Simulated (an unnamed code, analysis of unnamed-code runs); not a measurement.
# H adatom (on top) on monolayer As2S3, part 2 of 3

Question: how strongly does the H adatom (on top) bind to monolayer As2S3, in which spin state, and does it put states into the gap? Model: a cell of 30 host atoms with 1 H put in, with vacuum above and below.

unnamed code; plane-wave PAW DFT, PBEsol; supercells relaxed in a periodic cell with vacuum, the primitive cell and the final single points with the Coulomb interaction cut along the normal.

So far. Step 4 (Band edges against the vacuum level): The band edges were searched for over the zone, on the density of this mesh. The valence top lies 5.78 eV and the conduction bottom 3.82 eV below the vacuum level: a gap of 1.96 eV.

## (5) Relaxing the neutral defect

Level of this step: plane-wave PAW DFT, PBEsol, fully periodic cell with vacuum; relaxation of a defect in a monolayer at fixed charge, a uniform background where charged (unnamed code).

Atoms start from random displacements, so no symmetry is imposed. The relaxation runs in a plain periodic cell, 22 Å high against 37 Å with the cut-off, with 19 Å between the perfect sheet and its image; that is cheaper, but a defect with a dipole feels the field of its images there. The electron count is odd, and the moment is held at 1 μB.

Contents of q0_M1.relax_smeared/input.yaml:

```yaml
crystal:
  lattice:
    - [12.47271434, 0.07548953, 0.0]
    - [-0.06519543, 11.36740051, 0.0]
    - [0.0, 0.0, 22.0]
  atoms:
    - { symbol: As, position: [-0.00160039, -7.519e-05, 0.47041771] }
    - { symbol: As, position: [0.16506628, 0.49992481, 0.52958229] }
    - { symbol: As, position: [0.16512189, 0.78039238, 0.52967962] }
    - { symbol: As, position: [-0.00154477, 0.28039238, 0.47032038] }
    - { symbol: S, position: [0.11782628, 0.85846287, 0.43940901] }
    - { symbol: S, position: [0.28449295, 0.35846287, 0.56059099] }
    - { symbol: S, position: [0.28451155, 0.92182337, 0.56068598] }
    - { symbol: S, position: [0.11784488, 0.42182337, 0.43931402] }
    - { symbol: S, position: [0.105164, 0.14015657, 0.51562712] }
    - { symbol: S, position: [0.27183067, 0.64015657, 0.48437288] }
    - { symbol: As, position: [0.33173294, -7.519e-05, 0.47041771] }
    - { symbol: As, position: [0.49839961, 0.49992481, 0.52958229] }
    - { symbol: As, position: [0.49845523, 0.78039238, 0.52967962] }
    - { symbol: As, position: [0.33178856, 0.28039238, 0.47032038] }
    - { symbol: S, position: [0.45115962, 0.85846287, 0.43940901] }
    - { symbol: S, position: [0.61782628, 0.35846287, 0.56059099] }
    - { symbol: S, position: [0.61784488, 0.92182337, 0.56068598] }
    - { symbol: S, position: [0.45117822, 0.42182337, 0.43931402] }
    - { symbol: S, position: [0.43849733, 0.14015657, 0.51562712] }
    - { symbol: S, position: [0.605164, 0.64015657, 0.48437288] }
    - { symbol: As, position: [0.66506628, -7.519e-05, 0.47041771] }
    - { symbol: As, position: [0.83173294, 0.49992481, 0.52958229] }
    - { symbol: As, position: [0.83178856, 0.78039238, 0.52967962] }
    - { symbol: As, position: [0.66512189, 0.28039238, 0.47032038] }
    - { symbol: S, position: [0.78449295, 0.85846287, 0.43940901] }
    - { symbol: S, position: [0.95115962, 0.35846287, 0.56059099] }
    - { symbol: S, position: [0.95117822, 0.92182337, 0.56068598] }
    - { symbol: S, position: [0.78451155, 0.42182337, 0.43931402] }
    - { symbol: S, position: [0.77183067, 0.14015657, 0.51562712] }
    - { symbol: S, position: [0.93849733, 0.64015657, 0.48437288] }
    - { symbol: H, position: [0.61821, 0.36318, 0.61967145] }
basis:
  ecutwfc: 420
  xc_grid: 2
hamiltonian:
  xc: pbesol
kpoints:
  mp_grid: { grid: [1, 1, 1] }
magnetization:
  spin_polarized: true
  initial_magnetization: 1
  spin_locking: { lock_magnetization: hard }
scf:
  occupations: { method: fermi_dirac, width: 0.01 }
  max_iter: 100
output:
  forces: true
relax:
  f_tol: 0.03
  max_steps: 80
  random_displacement: { amplitude: 0.03, seed: 1651 }
```

Command:

```console
$ dft run input.yaml --threads 4 --pin off --max-ram 15073MiB --backend cpu --events-out ev --progress --plain --runs-dir out
```

Numbers of over 12 decimals in the logs are rounded to 6 here.

The program printed:

```text
[...]
Crystal: 31 atoms, lattice volume = 3119.320 Å³
Basis set: ecut = 420 eV, 60901 PW (Γ), exchange–correlation on 180×160×300 points (8 copies of the dense FFT grid, shifted against one another)
Bands: 176, of which v1, the nominal top of the filled ones, is band 145 counted from 1 (144 counted from 0)
Symmetry: 1 space group operations
k-points: 1
[...]
Starting moments: Σ|m| = 1 μB on 31 of 31 sites
[...]
SCF iter   1: F=—  HF=-73704.451620 eV  |F-HF|=—  |Δ(HF+E_count)|=         —  Δρ=9.30e-3 (↑9.17e-3 ↓9.30e-3)  dr2=1.33e1  dr2_m=7.04e-2  M=1.000 μB ∫|m|=1.024 μB  β_m=0.30  ethr=3.10e-3  ⟨swp⟩=6.0  Hψ=1363  notcnv=0
[...]
spin=Collinear: Resta preconditioning applied to the charge; magnetization (m = ρ↑ − ρ↓) channel mixes plain (no charge-response kernel on spin).
SCF iter   2: F=—  HF=-73701.612352 eV  |F-HF|=—  |Δ(HF+E_count)|=    2.84e0  Δρ=5.59e-3 (↑5.57e-3 ↓5.59e-3)  dr2=2.90e0  dr2_m=3.73e-2  M=1.000 μB ∫|m|=1.029 μB  β_m=0.41  ethr=3.10e-3  ⟨swp⟩=3.0  Hψ=490  notcnv=0  defer=46
[...]
SCF iter  11: F=-73701.017236 eV  HF=-73701.017236 eV  |F-HF|=1.69e-8  |Δ(HF+E_count)|=   1.07e-6  Δρ=1.57e-6 (↑1.57e-6 ↓1.45e-6)  dr2=2.45e-7  dr2_m=3.58e-8  M=1.000 μB ∫|m|=1.125 μB  ethr=4.15e-10  ⟨swp⟩=3.0  Hψ=763  notcnv=0
SCF 1 converged in 11 iterations: F = -73701.017236 eV  dr2 = 2.45e-7
[...]
relax step   1: F+E_penalty+E_count = -73701.01723616 eV  Δ(F+E_penalty+E_count) = +0.000e0 eV  max|allowed force component| = 3.099e0 eV/Å  Δτ_max = 0.0000 Å  (11 SCF iters, dr2 threshold 2.25e-5 eV, accepted)
[...]
relax step   2: F+E_penalty+E_count = -73701.69234174 eV  Δ(F+E_penalty+E_count) = -6.751e-1 eV  max|allowed force component| = 1.572e0 eV/Å  Δτ_max = 0.1945 Å  (8 SCF iters, dr2 threshold 1.00e-4 eV, accepted)
relax step   3: F+E_penalty+E_count = -73702.00104497 eV  Δ(F+E_penalty+E_count) = -3.087e-1 eV  max|allowed force component| = 1.236e0 eV/Å  Δτ_max = 0.1948 Å  (9 SCF iters, dr2 threshold 1.00e-4 eV, accepted)
relax step   4: F+E_penalty+E_count = -73702.17470065 eV  Δ(F+E_penalty+E_count) = -1.737e-1 eV  max|allowed force component| = 4.943e-1 eV/Å  Δτ_max = 0.2000 Å  (9 SCF iters, dr2 threshold 1.00e-4 eV, accepted)
relax step   5: F+E_penalty+E_count = -73702.13571976 eV  Δ(F+E_penalty+E_count) = +3.898e-2 eV  max|allowed force component| = 2.883e-1 eV/Å  Δτ_max = 0.1909 Å  (9 SCF iters, dr2 threshold 3.91e-5 eV, rejected (line search))
relax step   6: F+E_penalty+E_count = -73702.22545829 eV  Δ(F+E_penalty+E_count) = -5.076e-2 eV  max|allowed force component| = 1.066e-1 eV/Å  Δτ_max = 0.0954 Å  (12 SCF iters, accepted)
relax step   7: F+E_penalty+E_count = -73702.23380924 eV  Δ(F+E_penalty+E_count) = -8.351e-3 eV  max|allowed force component| = 4.107e-2 eV/Å  Δτ_max = 0.0434 Å  (11 SCF iters, accepted)
[...]
relax step   8: F+E_penalty+E_count = -73702.23518286 eV  Δ(F+E_penalty+E_count) = -1.374e-3 eV  max|allowed force component| = 1.776e-2 eV/Å  Δτ_max = 0.0376 Å  (10 SCF iters, accepted)
SCF converged after 10 iterations
Stability checked in part: among states of this total moment the steps that led to this state did not find it unstable. No probe was made; neither looks for a lower state of another moment (fixed_total_moment; see scf.lower_state_search)
Magnetization: 1.0000 μB (145.0000 up, 144.0000 down)
Absolute magnetization: 1.1101 μB (∫|ρ↑−ρ↓|, with the PAW one-centre terms)
[...]
Per-site moments (μB) at R_I (Å): [(0.00126758, 0.929934), (0.000497246, 0.929037), (0.000562256, 0.928154), [... 28 left out ...]
Free energy (F): -73702.235183 eV
[...]
Internal energy: -73702.235183 eV  (E = F + TS)
E sigma→0 (E₀):  -73702.235183 eV
Fermi energy:    -2.093814 (↑ -1.715988, ↓ -2.552268) eV
[...]
--- Forces (eV/Å), atoms counted from 1 ---
  atom   1  As     0.00107250    -0.00360237     0.00047681
  atom   2  As    -0.00950582    -0.00057805     0.00432857
  atom   3  As    -0.00655803    -0.00425139     0.00206355
  atom   4  As    -0.00308176     0.00572392    -0.00397668
  atom   5  S      0.00514417    -0.00201613    -0.00019748
  atom   6  S     -0.00353104     0.00029737    -0.00327907
  atom   7  S      0.00209608    -0.00038922    -0.00451080
  atom   8  S      0.00884556     0.00280515     0.00175263
  atom   9  S     -0.00095655    -0.00241716    -0.00006341
  atom  10  S      0.00596411     0.00167342    -0.00017200
  atom  11  As     0.00176688    -0.00400709     0.00786172
  atom  12  As    -0.01497760     0.00779108    -0.00839393
  atom  13  As    -0.00498427     0.00774771     0.00050814
  atom  14  As    -0.00005305     0.00177209     0.00387043
  atom  15  S      0.00255255    -0.00313948    -0.00154045
  atom  16  S      0.01153049    -0.01545519    -0.00729137
  atom  17  S      0.00783426     0.00207146    -0.00355573
  atom  18  S      0.00631914     0.00295452     0.00731063
  atom  19  S     -0.00294987    -0.00085227    -0.00786212
  atom  20  S     -0.00366197    -0.00185567    -0.00122962
  atom  21  As    -0.00787566     0.00560220    -0.01104945
  atom  22  As     0.00025421    -0.00355172    -0.00504652
  atom  23  As     0.00556989     0.00204138    -0.00179534
  atom  24  As    -0.01776073     0.00037119     0.00111306
  atom  25  S     -0.00583867    -0.00056955     0.01124253
  atom  26  S      0.00073676    -0.00647932     0.00322565
  atom  27  S     -0.00161780     0.00416954    -0.00118058
  atom  28  S      0.00587483     0.00310760     0.00671289
  atom  29  S      0.01020133    -0.00292675     0.00376326
  atom  30  S      0.00106410    -0.00066927     0.00621700
  atom  31  H      0.00652917     0.00462735     0.00070258
  max |Σ_I F_I| component: 4.91e-6 eV/Å
--- Relaxed structure (8 steps of the walk, 7 accepted, 0 SCFs on fresh bases) ---
  F+E_penalty+E_count = -73702.23518286 eV   max|allowed force component| = 1.776e-2 eV/Å
  atoms:
    - { symbol: As, position: [-0.002790, -0.003470, 0.468534] }
    - { symbol: As, position: [0.165649, 0.496982, 0.531216] }
    - { symbol: As, position: [0.163746, 0.779553, 0.530611] }
    - { symbol: As, position: [-0.001379, 0.279643, 0.468129] }
    - { symbol: S, position: [0.116388, 0.853151, 0.439540] }
    - { symbol: S, position: [0.284799, 0.354800, 0.561278] }
    - { symbol: S, position: [0.280686, 0.923570, 0.560650] }
    - { symbol: S, position: [0.117413, 0.422842, 0.440308] }
    - { symbol: S, position: [0.101813, 0.137703, 0.513945] }
    - { symbol: S, position: [0.269699, 0.638313, 0.485779] }
    - { symbol: As, position: [0.330807, -0.002008, 0.469979] }
    - { symbol: As, position: [0.493403, 0.505874, 0.536634] }
    - { symbol: As, position: [0.501417, 0.785437, 0.532598] }
    - { symbol: As, position: [0.336924, 0.281133, 0.470875] }
    - { symbol: S, position: [0.448875, 0.854273, 0.441265] }
    - { symbol: S, position: [0.608540, 0.367074, 0.574002] }
    - { symbol: S, position: [0.621317, 0.929341, 0.558549] }
    - { symbol: S, position: [0.462681, 0.420033, 0.446421] }
    - { symbol: S, position: [0.438330, 0.136924, 0.514787] }
    - { symbol: S, position: [0.602919, 0.640763, 0.488846] }
    - { symbol: As, position: [0.667068, -0.005025, 0.465281] }
    - { symbol: As, position: [0.828878, 0.494308, 0.531136] }
    - { symbol: As, position: [0.829795, 0.778256, 0.529754] }
    - { symbol: As, position: [0.681202, 0.265761, 0.445125] }
    - { symbol: S, position: [0.784230, 0.849687, 0.437568] }
    - { symbol: S, position: [0.947900, 0.352500, 0.559244] }
    - { symbol: S, position: [0.948491, 0.921249, 0.559219] }
    - { symbol: S, position: [0.785677, 0.422402, 0.436868] }
    - { symbol: S, position: [0.773935, 0.140138, 0.505527] }
    - { symbol: S, position: [0.934641, 0.635456, 0.486067] }
    - { symbol: H, position: [0.607463, 0.420567, 0.629589] }
```

It took 3.9 min on 4 threads of Arm Neoverse V1, shared host; peak memory 3.6 GiB; 16 min of CPU time.

In the next tables energies count from the displaced start, and moves from the positions in the input.

Relaxation path:

```csv
step,energy less that of the first step (eV),largest force component (eV/Å)
1,0.0000,3.0993
2,-0.6751,1.5722
3,-0.9838,1.2362
4,-1.1575,0.4943
5,-1.1185,0.2883
6,-1.2082,0.1066
7,-1.2166,0.0411
8,-1.2179,0.0178
```

Relaxation step 5 was tried and not accepted.

The atoms that moved most (Å, from the sites as typed, ahead of the random displacement, the mean shift of all atoms taken out):

```csv
atom,dx,dy,dz,length
H31,-0.132,0.648,0.218,0.697
As24,0.207,-0.169,-0.554,0.615
S16,-0.111,0.094,0.295,0.329
S29,0.032,-0.003,-0.222,0.224
S18,0.149,-0.023,0.157,0.217
As12,-0.057,0.064,0.155,0.177
As21,0.031,-0.060,-0.113,0.131
S25,0.003,-0.103,-0.040,0.111
```

The relaxed structure:

```xyz
31
Lattice="12.4727 0.0755 0.0000 -0.0652 11.3674 0.0000 0.0000 0.0000 22.0000" Properties=species:S:1:pos:R:3
As   -0.0346   -0.0397   10.3077
As    2.0337    5.6619   11.6867
As    1.9915    8.8739   11.6734
As   -0.0354    3.1787   10.2988
S     1.3961    9.7069    9.6699
S     3.5291    4.0547   12.3481
S     3.4407   10.5198   12.3343
S     1.4369    4.8155    9.6868
S     1.2609    1.5730   11.3068
S     3.3223    7.2763   10.6871
As    4.1262    0.0021   10.3395
As    6.1211    5.7877   11.8059
As    6.2028    8.9662   11.7172
As    4.1840    3.2212   10.3592
S     5.5430    9.7447    9.7078
S     7.5662    4.2186   12.6280
S     7.6889   10.6111   12.2881
S     5.7435    4.8096    9.8213
S     5.4582    1.5896   11.3253
S     7.4783    7.3293   10.7546
As    8.3205   -0.0068   10.2362
As   10.3061    5.6816   11.6850
As   10.2991    8.9094   11.6546
As    8.4791    3.0724    9.7928
S     9.7261    9.7179    9.6265
S    11.7999    4.0786   12.3034
S    11.7702   10.5438   12.3028
S     9.7720    4.8609    9.6111
S     9.6439    1.6514   11.1216
S    11.6161    7.2940   10.6935
H     7.5493    4.8266   13.8510
```

With the common shift of the atoms taken out, the largest displacement is 0.70 Å, and the sheet with its defect is 1.57 Å thicker than the perfect one.

The adatom ends 1.22 Å above the sheet's highest atom, with S16 at 1.37 Å, As12 at 2.67 Å, As22 at 3.61 Å and S20 at 3.98 Å nearest.

(Part 2 of 3 ends here.)

[Logs are printed without paths, hosts, clocks, repeated set-up lines and the standing remarks that a program may print on its own settings, such as how far it seeks lower states.]

[Hosts, paths, dates, database ids (printed as entryN), source tags and the programs' standing remarks are cut or masked in the printed files.]

[Maps of the electrostatic potential energy from the unnamed code leave out the sawtooth potential of an applied field or a dipole correction, so their vacuum need not be flat.]
